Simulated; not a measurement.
## Be3N2, mode at Γ of 90.3i cm⁻¹, pattern of space group no. 1: energy from the parent against largest atomic shift, fitted and tested on a withheld row

System: Be3N2, mode at Γ of 90.3i cm⁻¹, pattern of space group no. 1, 3 Be and 2 N in the cell. Cell as run: a = 2.805, b = 2.805, c = 4.633 Å, angles 90.0, 90.0, 120.0°, 5 atoms. From the study “What Be3N2 (P-3m1) distorts into”.

Method: DFT PBEsol, scalar-relativistic, plane waves, PAW. Settings shared by all rows: cutoff 420 eV. How so shallow a well moves with the k mesh was not tested. Each path keeps the symmetry of its pattern, so a lower phase may lie along a pattern not tried.

Results; the value marked ? is withheld:

| largest atomic shift (Å) | energy from the parent (meV/atom) |
| --- | --- |
| 0 | 0.000 |
| 0.04 | -0.049 |
| 0.08 | -0.161 |
| 0.14 | ? |
| 0.22 | 1.077 |
| 0.32 | 7.984 |

Choose a law, fit it, and give the withheld energy from the parent (largest atomic shift = 0.14 Å).

**Law.** Measured from the parent, where it is zero, the energy is expanded in even powers of the amplitude, as for a mode whose two signs are alike. In symbols, E = c2 u² + c4 u⁴ + c6 u⁶, with energy from the parent in meV/atom.

**Fit.** Least squares on 4 rows gives c2 = -32.6787, c4 = 1183.68 and c6 = -1007.24.

| largest atomic shift (Å) | computed | fit | computed − fit |
| --- | --- | --- | --- |
| 0.04 | -0.049 | -0.0493 | 0.0003 |
| 0.08 | -0.161 | -0.1609 | -0.0001 |
| 0.22 | 1.077 | 1.0770 | 0.0000 |
| 0.32 | 7.984 | 7.9840 | 0.0000 |

The quadratic term is negative, so the parent is unstable along this mode; the fit's minimum lies at u = 0.119 Å, 0.228 meV/atom down.

**Prediction.** At largest atomic shift = 0.14 Å the law predicts -0.1934 meV/atom. The computed value is -0.192 meV/atom, 0.0014 above the prediction. The row lies between fitted rows, so this is an interpolation.

Wall times in the study that this comes from, which may hold more runs than are used here (Be3N2, cutoff 420 eV), all on 4 threads of Arm Neoverse V1, shared host:

| run | level | atoms | k-mesh | q-mesh | runs | wall time |
| --- | --- | --- | --- | --- | --- | --- |
| SCF | PBEsol | 5 | 9×9×4 to 12×12×8 | – | 19 | 0.56 to 19 s each |
| cell relaxation | PBEsol | 5 | 8×8×6 to 9×9×9 | – | 6 | 1.2 to 55 s each |
| DFPT phonons and Raman tensors | PBEsol | 5 | 8×8×6 to 9×9×9 | – | 3 | 2.8 to 3.9 min each |
| DFPT phonons | PBEsol | 5 | 12×12×8 | 4×4×4 | 1 | 7.4 min |
| SCF | PBEsol | 10 | 8×8×8 | – | 10 | 3.5 to 8.8 s each |
| cell relaxation | PBEsol | 10 | 8×8×6 to 8×8×8 | – | 2 | 6.4 to 48 s each |
| DFPT phonons | PBEsol | 10 | 8×8×6 | – | 1 | 2.3 min |
| SCF | PBEsol, spin-orbit | 5 | 12×12×8 | – | 2 | 18 to 20 s each |

[Hosts, paths, dates, database ids (printed as entryN), source tags and the programs' standing remarks are cut or masked in the printed files.]
